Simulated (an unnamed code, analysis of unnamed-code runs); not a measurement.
**The vacancy V_B in MgB2C2 (Pnnm) at charge 0**

Wanted: the geometry of V_B at charge 0 in MgB2C2 (Pnnm), and the states that it brings. We take a cell of 60 host atoms with 1 B taken out.

Method: plane-wave PAW DFT, PBEsol; relaxation and single points of a defect supercell, in the unnamed code.

## 1. Set-up

The cell holds 59 atoms: 12 Mg, 23 B and 24 C. Cell: a = 8.528 Å, b = 8.528 Å, c = 8.298 Å, α = 90.0°, β = 90.0°, γ = 65.6°. It derives from MgB2C2 (space group Pnnm). Nearest the centre at fractional (0.307, 0.423, 0.500): C34 at 1.57 Å, C56 at 1.59 Å, C36 at 1.59 Å, Mg21 at 2.42 Å, Mg43 at 2.44 Å, Mg24 at 2.44 Å, B51 at 2.71 Å, B31 at 2.71 Å.

The host's dielectric constants go in as inputs: (10.49, 6.47, 9.36) for the electrons alone, (15.97, 10.30, 13.23) with the ions, from a response run on this crystal (DFPT, PBEsol) at that run's own cell.

The cell's shortest repeat is 8.3 Å.

The run is spin-polarised, with the moment locked to 3 μB.

## 2. Relaxation, PBEsol

Each atom starts 0.05 Å or so off its site in a random direction: a symmetric start keeps its symmetry, and would miss off-centre moves and Jahn–Teller distortions. Forces are taken at the zone centre alone. The moment is locked at 3 μB to get this spin state; other moments, where tried, are runs of their own.

q0_M3.relax_smeared/input.yaml reads:

```yaml
crystal:
  lattice:
    - [4.61713647, 7.17054466, 0.0]
    - [-4.61713647, 7.17054466, 0.0]
    - [0.0, 0.0, 8.29776874]
  atoms:
    - { symbol: Mg, position: [0.0, 0.5, 0.16666667] }
    - { symbol: Mg, position: [0.5, 0.0, 0.16666667] }
    - { symbol: Mg, position: [0.0, 0.0, 0.0] }
    - { symbol: Mg, position: [0.5, 0.5, 0.0] }
    - { symbol: B, position: [0.30686821, 0.42273103, 0.16666667] }
    - { symbol: B, position: [0.80686821, 0.92273103, 0.16666667] }
    - { symbol: B, position: [0.19313179, 0.07726897, 0.16666667] }
    - { symbol: B, position: [0.69313179, 0.57726897, 0.16666667] }
    - { symbol: B, position: [0.42273103, 0.80686821, 0.0] }
    - { symbol: B, position: [0.92273103, 0.30686821, 0.0] }
    - { symbol: B, position: [0.07726897, 0.69313179, 0.0] }
    - { symbol: B, position: [0.57726897, 0.19313179, 0.0] }
    - { symbol: C, position: [0.002565, 0.21825059, 0.16666667] }
    - { symbol: C, position: [0.502565, 0.71825059, 0.16666667] }
    - { symbol: C, position: [0.497435, 0.28174941, 0.16666667] }
    - { symbol: C, position: [0.997435, 0.78174941, 0.16666667] }
    - { symbol: C, position: [0.21825059, 0.502565, 0.0] }
    - { symbol: C, position: [0.71825059, 0.002565, 0.0] }
    - { symbol: C, position: [0.28174941, 0.997435, 0.0] }
    - { symbol: C, position: [0.78174941, 0.497435, 0.0] }
    - { symbol: Mg, position: [0.0, 0.5, 0.5] }
    - { symbol: Mg, position: [0.5, 0.0, 0.5] }
    - { symbol: Mg, position: [0.0, 0.0, 0.33333333] }
    - { symbol: Mg, position: [0.5, 0.5, 0.33333333] }
    - { symbol: B, position: [0.80686821, 0.92273103, 0.5] }
    - { symbol: B, position: [0.19313179, 0.07726897, 0.5] }
    - { symbol: B, position: [0.69313179, 0.57726897, 0.5] }
    - { symbol: B, position: [0.42273103, 0.80686821, 0.33333333] }
    - { symbol: B, position: [0.92273103, 0.30686821, 0.33333333] }
    - { symbol: B, position: [0.07726897, 0.69313179, 0.33333333] }
    - { symbol: B, position: [0.57726897, 0.19313179, 0.33333333] }
    - { symbol: C, position: [0.002565, 0.21825059, 0.5] }
    - { symbol: C, position: [0.502565, 0.71825059, 0.5] }
    - { symbol: C, position: [0.497435, 0.28174941, 0.5] }
    - { symbol: C, position: [0.997435, 0.78174941, 0.5] }
    - { symbol: C, position: [0.21825059, 0.502565, 0.33333333] }
    - { symbol: C, position: [0.71825059, 0.002565, 0.33333333] }
    - { symbol: C, position: [0.28174941, 0.997435, 0.33333333] }
    - { symbol: C, position: [0.78174941, 0.497435, 0.33333333] }
    - { symbol: Mg, position: [0.0, 0.5, 0.83333333] }
    - { symbol: Mg, position: [0.5, 0.0, 0.83333333] }
    - { symbol: Mg, position: [0.0, 0.0, 0.66666667] }
    - { symbol: Mg, position: [0.5, 0.5, 0.66666667] }
    - { symbol: B, position: [0.30686821, 0.42273103, 0.83333333] }
    - { symbol: B, position: [0.80686821, 0.92273103, 0.83333333] }
    - { symbol: B, position: [0.19313179, 0.07726897, 0.83333333] }
    - { symbol: B, position: [0.69313179, 0.57726897, 0.83333333] }
    - { symbol: B, position: [0.42273103, 0.80686821, 0.66666667] }
    - { symbol: B, position: [0.92273103, 0.30686821, 0.66666667] }
    - { symbol: B, position: [0.07726897, 0.69313179, 0.66666667] }
    - { symbol: B, position: [0.57726897, 0.19313179, 0.66666667] }
    - { symbol: C, position: [0.002565, 0.21825059, 0.83333333] }
    - { symbol: C, position: [0.502565, 0.71825059, 0.83333333] }
    - { symbol: C, position: [0.497435, 0.28174941, 0.83333333] }
    - { symbol: C, position: [0.997435, 0.78174941, 0.83333333] }
    - { symbol: C, position: [0.21825059, 0.502565, 0.66666667] }
    - { symbol: C, position: [0.71825059, 0.002565, 0.66666667] }
    - { symbol: C, position: [0.28174941, 0.997435, 0.66666667] }
    - { symbol: C, position: [0.78174941, 0.497435, 0.66666667] }
  host:
    repeats: [1, 1, 3]
    atoms:
      - { symbol: Mg, position: [0.0, 0.5, 0.5] }
      - { symbol: Mg, position: [0.5, 0.0, 0.5] }
      # ... 18 more atoms of the perfect host
basis:
  ecutwfc: 420
  xc_grid: 2
hamiltonian:
  xc: pbesol
  pseudopotentials: { kind: paw, paw: { folder: soft_1 }, xc_functional: pbe }
kpoints:
  mp_grid: { grid: [1, 1, 1] }
magnetization:
  spin_polarized: true
  initial_magnetization: 3
  spin_locking: { lock_magnetization: hard }
scf:
  occupations: { method: fermi_dirac, width: 0.01 }
  max_iter: 100
output:
  forces: true
  charged_corrections:
    epsilon: [10.49, 6.47, 9.36]
    static_epsilon: [15.97, 10.3, 13.23]
    defect_position: [0.306868, 0.422731, 0.5]
relax:
  f_tol: 0.01
  max_steps: 80
  random_displacement: { amplitude: 0.05, seed: 4824 }
checkpoint:
  write: "../q0_M3.relax_smeared.run"
  compress: false
  write_wavefunctions: true
  write_every: 100000
```

On the command line:

```sh
dft run input.yaml --threads 4 --pin off --max-ram 7536MiB --backend cpu --events-out ev --progress --plain --runs-dir out
```

Numbers of over 12 decimals in the logs are rounded to 6 here.

The log of the run:

```text
[... repeated set-up lines and file paths are left out, and long positions are rounded to six places ...]
Engine: dft, aarch64-unknown-linux-gnu
Pseudopotentials: kind: paw
Pseudopotential: Mg, paw, valence charge 10, recommended cutoff 420 eV (normal), soft_1/Mg.paw
Pseudopotential: B, paw, valence charge 3, recommended cutoff 420 eV (normal), soft_1/B.paw
Pseudopotential: C, paw, valence charge 4, recommended cutoff 420 eV (normal), soft_1/C.paw
Functional definition: PBEsol
  exchange = pbesol_x
  correlation = pbesol_c
Crystal: 59 atoms, lattice volume = 549.435 Å³
Basis set: ecut = 420 eV, 10723 PW (Γ), exchange–correlation on 120×120×120 points (8 copies of the dense FFT grid, shifted against one another)
Bands: 203, of which v1, the nominal top of the filled ones, is band 143 counted from 1 (142 counted from 0)
Symmetry: 1 space group operations
k-points: 1
Non-local potential: Mg, projectors of the file, l = 0: 3, l = 1: 2, l = 2: 1
Non-local potential: B, projectors of the file, l = 0: 2, l = 1: 2, l = 2: 1
Non-local potential: C, projectors of the file, l = 0: 2, l = 1: 2, l = 2: 1
PAW form: soft (Blöchl's): semilocal exchange-correlation on the pseudo side does not see the compensation charge
PAW frozen core: Mg, regenerated for the run's functional, and the local potential with it (the file was generated under x = pbe(κ = 0.804, μ = 0.219515), c = pbe(β = 0.066725))
PAW frozen core: B, regenerated for the run's functional, and the local potential with it (the file was generated under x = pbe(κ = 0.804, μ = 0.219515), c = pbe(β = 0.066725))
PAW frozen core: C, regenerated for the run's functional, and the local potential with it (the file was generated under x = pbe(κ = 0.804, μ = 0.219515), c = pbe(β = 0.066725))
PAW one-centre angular grid: Mg, 110 points (default); XC on 64 Gauss nodes
PAW one-centre angular grid: B, 110 points (default); XC on 64 Gauss nodes
PAW one-centre angular grid: C, 110 points (default); XC on 64 Gauss nodes
Initial density: superposition of atomic densities (chi_scale 0.1, normalization cell, long waves kept (reshape's long-wave potential 0.02 eV rms))
Starting moments: Σ|m| = 3 μB on 59 of 59 sites
Initial wavefunctions: pseudopotential atomic-orbital guess
Functional: x = pbesol(κ = 0.804, μ = 0.123457), c = pbesol(β = 0.046)
SCF iter   1: F=—  HF=-32402.356654 eV  |F-HF|=—  |Δ(HF+E_count)|=         —  Δρ=5.43e-2 (↑5.30e-2 ↓5.43e-2)  dr2=7.37e1  dr2_m=6.24e-1  M=3.000 μB ∫|m|=3.010 μB  β_m=0.30  ethr=3.10e-3  ⟨swp⟩=7.0  Hψ=1882  notcnv=0  defer=2
preconditioner: auto → Resta (q_TF=auto, 2.446 Å⁻¹)  ε∞=3.9  [insulator: Δε(μ)=0.249 eV  Ē_g=12.839 eV  σ=0.010 eV  W_gap=1.00  n_scr=148 (ndim 8)  ℏωp=21.8 eV  f_vac=0.000  D(μ)=0.00/eV (n_scr^D=0)  ε∞_Penn≈3.9]
spin=Collinear: Resta preconditioning applied to the charge; magnetization (m = ρ↑ − ρ↓) channel mixes plain (no charge-response kernel on spin).
SCF iter   2: F=—  HF=-32388.123028 eV  |F-HF|=—  |Δ(HF+E_count)|=    1.42e1  Δρ=3.51e-2 (↑3.45e-2 ↓3.51e-2)  dr2=3.06e1  dr2_m=2.86e-1  M=3.000 μB ∫|m|=3.014 μB  β_m=0.55  ethr=3.10e-3  ⟨swp⟩=2.0  Hψ=652  notcnv=0  defer=110
SCF iter   3: F=—  HF=-32377.957190 eV  |F-HF|=—  |Δ(HF+E_count)|=    1.02e1  Δρ=7.01e-3 (↑6.63e-3 ↓7.01e-3)  dr2=1.22e0  dr2_m=1.44e-2  M=3.000 μB ∫|m|=3.070 μB  β_m=0.64  ethr=3.10e-3  ⟨swp⟩=4.0  Hψ=746  notcnv=0  defer=109
SCF iter   4: F=—  HF=-32377.683033 eV  |F-HF|=—  |Δ(HF+E_count)|=   2.74e-1  Δρ=2.34e-3 (↑2.24e-3 ↓2.34e-3)  dr2=1.78e-1  dr2_m=3.26e-3  M=3.000 μB ∫|m|=3.111 μB  β_m=0.67  ethr=4.29e-4  ⟨swp⟩=2.5  Hψ=577  notcnv=0  defer=109
SCF iter   5: F=—  HF=-32377.672188 eV  |F-HF|=—  |Δ(HF+E_count)|=   1.08e-2  Δρ=1.09e-3 (↑9.55e-4 ↓1.09e-3)  dr2=3.30e-2  dr2_m=3.40e-4  M=3.000 μB ∫|m|=3.119 μB  β_m=0.75  ethr=6.23e-5  ⟨swp⟩=5.0  Hψ=570  notcnv=0  defer=105
SCF iter   6: F=—  HF=-32377.674983 eV  |F-HF|=—  |Δ(HF+E_count)|=   2.79e-3  Δρ=4.01e-4 (↑3.04e-4 ↓4.01e-4)  dr2=4.68e-3  dr2_m=7.71e-5  M=3.000 μB ∫|m|=3.126 μB  β_m=0.72  ethr=1.16e-5  ⟨swp⟩=3.5  Hψ=481  notcnv=0  defer=105
SCF iter   7: F=—  HF=-32377.675235 eV  |F-HF|=—  |Δ(HF+E_count)|=   2.53e-4  Δρ=1.48e-4 (↑1.48e-4 ↓1.27e-4)  dr2=4.56e-4  dr2_m=9.45e-6  M=3.000 μB ∫|m|=3.127 μB  β_m=0.81  ethr=1.64e-6  ⟨swp⟩=3.0  Hψ=492  notcnv=0  defer=105
SCF iter   8: F=—  HF=-32377.675628 eV  |F-HF|=—  |Δ(HF+E_count)|=   3.93e-4  Δρ=5.25e-5 (↑4.46e-5 ↓5.25e-5)  dr2=8.06e-5  dr2_m=6.32e-7  M=3.000 μB ∫|m|=3.127 μB  β_m=0.77  ethr=1.60e-7  ⟨swp⟩=2.0  Hψ=588  notcnv=0  defer=105
SCF iter   9: F=—  HF=-32377.675635 eV  |F-HF|=—  |Δ(HF+E_count)|=   6.96e-6  Δρ=2.67e-5 (↑2.67e-5 ↓1.66e-5)  dr2=1.50e-5  dr2_m=5.49e-7  M=3.000 μB ∫|m|=3.127 μB  β_m=0.73  ethr=2.83e-8  ⟨swp⟩=2.0  Hψ=457  notcnv=0  defer=105
SCF iter  10: F=—  HF=-32377.675635 eV  |F-HF|=—  |Δ(HF+E_count)|=   6.80e-8  Δρ=6.42e-6 (↑5.95e-6 ↓6.42e-6)  dr2=8.52e-7  dr2_m=4.53e-8  M=3.000 μB ∫|m|=3.127 μB  β_m=0.74  ethr=8.77e-10  ⟨swp⟩=2.0  Hψ=1156  notcnv=0
SCF iter  11: F=-32377.675635 eV  HF=-32377.675635 eV  |F-HF|=9.73e-8  |Δ(HF+E_count)|=   3.80e-7  Δρ=3.24e-6 (↑3.24e-6 ↓2.76e-6)  dr2=2.39e-7  dr2_m=1.19e-8  M=3.000 μB ∫|m|=3.127 μB  ethr=2.99e-10  ⟨swp⟩=3.0  Hψ=801  notcnv=0
SCF 1 converged in 11 iterations: F = -32377.675635 eV  dr2 = 2.39e-7
  greatest PAW one-centre occupation: 1.000 electrons in one spin orbital (limit 2), on the Mg atom at site 21 (counted from 0), in its partial waves of l = 0
relax step   1: F+E_penalty+E_count = -32377.67563502 eV  Δ(F+E_penalty+E_count) = +0.000e0 eV  max|allowed force component| = 2.367e0 eV/Å  Δτ_max = 0.0000 Å  (11 SCF iters, dr2 threshold 2.50e-6 eV, accepted)
[... the SCF cycles and remarks between the steps are left out from here to the last step ...]
relax step   2: F+E_penalty+E_count = -32379.46659338 eV  Δ(F+E_penalty+E_count) = -1.791e0 eV  max|allowed force component| = 1.110e0 eV/Å  Δτ_max = 0.1829 Å  (6 SCF iters, dr2 threshold 1.00e-4 eV, accepted)
relax step   3: F+E_penalty+E_count = -32380.02619980 eV  Δ(F+E_penalty+E_count) = -5.596e-1 eV  max|allowed force component| = 3.448e-1 eV/Å  Δτ_max = 0.2000 Å  (6 SCF iters, dr2 threshold 7.70e-5 eV, accepted)
relax step   4: F+E_penalty+E_count = -32380.10284546 eV  Δ(F+E_penalty+E_count) = -7.665e-2 eV  max|allowed force component| = 2.973e-1 eV/Å  Δτ_max = 0.2000 Å  (6 SCF iters, dr2 threshold 1.15e-5 eV, accepted)
relax step   5: F+E_penalty+E_count = -32380.13373830 eV  Δ(F+E_penalty+E_count) = -3.089e-2 eV  max|allowed force component| = 1.219e-1 eV/Å  Δτ_max = 0.0320 Å  (6 SCF iters, dr2 threshold 8.53e-6 eV, accepted)
relax step   6: F+E_penalty+E_count = -32380.14451757 eV  Δ(F+E_penalty+E_count) = -1.078e-2 eV  max|allowed force component| = 9.301e-2 eV/Å  Δτ_max = 0.0941 Å  (6 SCF iters, dr2 threshold 2.50e-6 eV, accepted)
relax step   7: F+E_penalty+E_count = -32380.16689302 eV  Δ(F+E_penalty+E_count) = -2.238e-2 eV  max|allowed force component| = 1.217e-1 eV/Å  Δτ_max = 0.1962 Å  (7 SCF iters, dr2 threshold 1.45e-6 eV, accepted)
relax step   8: F+E_penalty+E_count = -32380.20835151 eV  Δ(F+E_penalty+E_count) = -4.146e-2 eV  max|allowed force component| = 2.295e-1 eV/Å  Δτ_max = 0.1968 Å  (6 SCF iters, dr2 threshold 8.62e-6 eV, accepted)
relax step   9: F+E_penalty+E_count = -32380.27865181 eV  Δ(F+E_penalty+E_count) = -7.030e-2 eV  max|allowed force component| = 3.169e-1 eV/Å  Δτ_max = 0.1951 Å  (5 SCF iters, dr2 threshold 5.27e-5 eV, accepted)
relax step  10: F+E_penalty+E_count = -32380.37447918 eV  Δ(F+E_penalty+E_count) = -9.583e-2 eV  max|allowed force component| = 3.248e-1 eV/Å  Δτ_max = 0.1952 Å  (5 SCF iters, dr2 threshold 1.00e-4 eV, accepted)
relax step  11: F+E_penalty+E_count = -32380.46953536 eV  Δ(F+E_penalty+E_count) = -9.506e-2 eV  max|allowed force component| = 3.420e-1 eV/Å  Δτ_max = 0.1952 Å  (5 SCF iters, dr2 threshold 1.00e-4 eV, accepted)
relax step  12: F+E_penalty+E_count = -32380.48485044 eV  Δ(F+E_penalty+E_count) = -1.532e-2 eV  max|allowed force component| = 5.807e-1 eV/Å  Δτ_max = 0.1974 Å  (5 SCF iters, dr2 threshold 1.00e-4 eV, accepted)
relax step  13: F+E_penalty+E_count = -32380.52276385 eV  Δ(F+E_penalty+E_count) = -3.791e-2 eV  max|allowed force component| = 8.290e-2 eV/Å  Δτ_max = 0.0702 Å  (5 SCF iters, dr2 threshold 1.00e-4 eV, accepted)
relax step  14: F+E_penalty+E_count = -32380.52518731 eV  Δ(F+E_penalty+E_count) = -2.423e-3 eV  max|allowed force component| = 4.627e-2 eV/Å  Δτ_max = 0.0142 Å  (6 SCF iters, dr2 threshold 4.29e-7 eV, accepted)
relax step  15: F+E_penalty+E_count = -32380.52559904 eV  Δ(F+E_penalty+E_count) = -4.117e-4 eV  max|allowed force component| = 9.017e-3 eV/Å  Δτ_max = 0.0057 Å  (5 SCF iters, dr2 threshold 1.34e-7 eV, accepted)
iter 1 solved again at ethr=2.14e-11 eV; its pass at ethr=3.10e-3 eV (dr2=6.11e-8 eV) is discarded
SCF iter   1: F=—  HF=-32380.525599 eV  |F-HF|=—  |Δ(HF+E_count)|=         —  Δρ=1.55e-6 (↑1.38e-6 ↓1.55e-6)  dr2=6.12e-8  dr2_m=7.37e-10  M=3.000 μB ∫|m|=3.146 μB  β_m=0.30  ethr=2.14e-11  ⟨swp⟩=1.0  Hψ=1132  notcnv=0  defer=109
SCF iter   2: F=-32380.525599 eV  HF=-32380.525599 eV  |F-HF|=4.00e-9  |Δ(HF+E_count)|=   1.89e-9  Δρ=1.10e-6 (↑1.03e-6 ↓1.10e-6)  dr2=2.93e-8  dr2_m=4.02e-10  M=3.000 μB ∫|m|=3.146 μB  ethr=2.14e-11  ⟨swp⟩=2.5  Hψ=686  notcnv=0
SCF 16 converged in 2 iterations: F = -32380.525599 eV  dr2 = 2.93e-8
relax step  16: F+E_penalty+E_count = -32380.52559905 eV  Δ(F+E_penalty+E_count) = -1.436e-8 eV  max|allowed force component| = 9.017e-3 eV/Å  Δτ_max = 0.0000 Å  (2 SCF iters, accepted)
NSCF: frozen V_eff on 1 k-points
the band table was solved once a step of the walk had ended and its energy, with any forces and stress, was formed, with the checks that follow a solve (1799 applications of the Hamiltonian). They found nothing against the state; [...]
SCF converged after 2 iterations
Magnetization: 3.0000 μB (144.0000 up, 141.0000 down)
Absolute magnetization: 3.1457 μB (∫|ρ↑−ρ↓|, with the PAW one-centre terms)
Spin contamination: 0.0079 ħ² per cell (⟨S²⟩ above its minimum at these occupations)
Per-site moments (μB) at R_I (Å): [(0.00489357, 0.918601), (0.00275194, 0.946025), (0.00383637, 0.941661), [... 56 left out ...]
Free energy (F): -32380.525599 eV
Harris-Foulkes:  -32380.525599 eV  (|F-HF|=4.00e-9)
Internal energy: -32380.525599 eV  (E = F + TS)
E sigma→0 (E₀):  -32380.525599 eV
Fermi energy:    8.094199 (↑ 8.954417, ↓ 7.500662) eV
--- Per-component energies (eV) ---
  E_band       = -3708.540507
  E_kinetic    = 4107.792763
  E_local      = -23704.229816  (includes V_loc(G=0)·N_el)
  E_nonlocal   = 3093.403447
  E_hartree    = 8117.696159
  E_xc         = -2203.625766
  E_vxc        = -2704.048527  (∫ρ·V_xc dr)
  E_paw        = -7500.913657  (= ΣΔE_a)
  E_vpaw       = -736.847293  (= ΣTr[D̂ρ^β])
  E_aug_tail   = -0.001072  (compensation charges beyond the density's cutoff)
  E_ewald      = -14292.198767
  E_core_change = 1.551110  (= ΣΔE_core)
  E_smearing   = -0.000000  (= −TS)
  E_closure    = -0.000000  (closes the sum)
  Σ components = -32380.525599   (vs F -32380.525599, Δ=0.00e0)
--- Forces (eV/Å), atoms counted from 1 ---
  atom   1  Mg     0.00007045     0.00281166    -0.00045618
  atom   2  Mg     0.00104406     0.00290556     0.00032651
  [... 18 atoms left out ...]
  atom  21  Mg    -0.00067579     0.00498934    -0.00016751
  [... 2 atoms left out ...]
  atom  24  Mg     0.00074211     0.00238863     0.00165403
  [... 5 atoms left out ...]
  atom  30  B      0.00576694    -0.00308633     0.00692999
  atom  31  B     -0.00019649    -0.00119482     0.00032573
  [... 2 atoms left out ...]
  atom  34  C     -0.00297396     0.00009406     0.00016620
  [... 1 atom left out ...]
  atom  36  C     -0.00526125    -0.00035527    -0.00039296
  [... 6 atoms left out ...]
  atom  43  Mg    -0.00026718     0.00233941    -0.00059125
  [... 6 atoms left out ...]
  atom  50  B      0.00527980    -0.00259532    -0.00592936
  atom  51  B     -0.00024548    -0.00155688    -0.00062302
  [... 4 atoms left out ...]
  atom  56  C     -0.00535912    -0.00093376     0.00066281
  [... 3 atoms left out ...]
  max |Σ_I F_I| component: 1.01e-4 eV/Å
--- Band table (eV) ---
  k-point 0 ↑: bands = ["-67.0621", "-67.0435", "-67.0400", "-67.0078", [... 195 left out ...] "16.6897", "16.7359", "16.8198", "17.0084"]
  k-point 0 ↓: bands = ["-67.0623", "-67.0424", "-67.0389", "-67.0063", [... 195 left out ...] "16.7454", "16.7822", "16.8523", "17.0650"]
--- Relaxed structure (16 steps of the walk, 16 accepted, 0 SCFs on fresh bases) ---
  F+E_penalty+E_count = -32380.52559905 eV   max|allowed force component| = 9.017e-3 eV/Å
  atoms:
    - { symbol: Mg, position: [-0.016952, 0.521012, 0.177548] }
    - { symbol: Mg, position: [0.502315, -0.006866, 0.165952] }
    [... 18 atoms left out ...]
    - { symbol: Mg, position: [0.207435, 0.354751, 0.499672] }
    [... 2 atoms left out ...]
    - { symbol: Mg, position: [0.479317, 0.500977, 0.338436] }
    [... 5 atoms left out ...]
    - { symbol: B, position: [0.073172, 0.708014, 0.334613] }
    - { symbol: B, position: [0.565584, 0.196257, 0.331789] }
    [... 2 atoms left out ...]
    - { symbol: C, position: [0.501680, 0.276890, 0.499663] }
    [... 1 atom left out ...]
    - { symbol: C, position: [0.206372, 0.525377, 0.313442] }
    [... 6 atoms left out ...]
    - { symbol: Mg, position: [0.479377, 0.500945, 0.660879] }
    [... 6 atoms left out ...]
    - { symbol: B, position: [0.073181, 0.708014, 0.664703] }
    - { symbol: B, position: [0.565586, 0.196251, 0.667539] }
    [... 4 atoms left out ...]
    - { symbol: C, position: [0.206402, 0.525389, 0.685879] }
    [... 3 atoms left out ...]
```

Elapsed: 91 s, on 4 threads of Arm Neoverse V1, shared host; peak memory 0.96 GiB; 4.7 min of CPU time.

Relaxation path:

| step | energy less that of the first step (eV) | largest force component (eV/Å) |
| --- | --- | --- |
| 1 | 0.0000 | 2.3668 |
| 2 | -1.7910 | 1.1100 |
| 3 | -2.3506 | 0.3448 |
| 4 | -2.4272 | 0.2973 |
| 5 | -2.4581 | 0.1219 |
| 6 | -2.4689 | 0.0930 |
| 7 | -2.4913 | 0.1217 |
| 8 | -2.5327 | 0.2295 |
| 9 | -2.6030 | 0.3169 |
| 10 | -2.6988 | 0.3248 |
| 11 | -2.7939 | 0.3420 |
| 12 | -2.8092 | 0.5807 |
| 13 | -2.8471 | 0.0829 |
| 14 | -2.8496 | 0.0463 |
| 15 | -2.8500 | 0.0090 |
| 16 | -2.8500 | 0.0090 |

The atoms that moved most (Å, from the sites as typed, ahead of the random displacement, the mean shift of all atoms taken out):

| atom | dx | dy | dz | length |
| --- | --- | --- | --- | --- |
| Mg21 | 1.625 | 0.441 | 0.000 | 1.683 |
| C56 | -0.164 | 0.074 | 0.162 | 0.242 |
| C36 | -0.164 | 0.074 | -0.162 | 0.242 |
| Mg40 | -0.179 | 0.025 | -0.093 | 0.203 |
| Mg1 | -0.179 | 0.025 | 0.093 | 0.203 |
| Mg24 | -0.104 | -0.146 | 0.045 | 0.185 |
| Mg43 | -0.103 | -0.146 | -0.045 | 0.184 |
| C35 | -0.077 | 0.127 | 0.000 | 0.149 |

The largest force component ends at 0.0090 eV/Å, within the tolerance of 0.01 eV/Å. The energy fell by 2.85 eV, counted from the randomly displaced start.

Neighbours of the ideal centre at the end:

| atom | distance (Å) |
| --- | --- |
| Mg21 | 1.209 |
| C34 | 1.612 |
| C56 | 1.805 |
| C36 | 1.810 |
| Mg43 | 2.281 |
| Mg24 | 2.284 |
| B51 | 2.647 |
| B31 | 2.650 |

(Part 1 of 2 ends here.)

[Logs are printed without paths, hosts, clocks, repeated set-up lines and the standing remarks that a program may print on its own settings, such as how far it seeks lower states.]

[Hosts, paths, dates, database ids (printed as entryN), source tags and the programs' standing remarks are cut or masked in the printed files.]

[A defect's name tells the site on which it was built; relaxed atoms can leave that site.]

[For some hosts the program warned that the k-mesh of the response run may be too coarse for force constants and the static dielectric constant; such warnings are not shown here.]
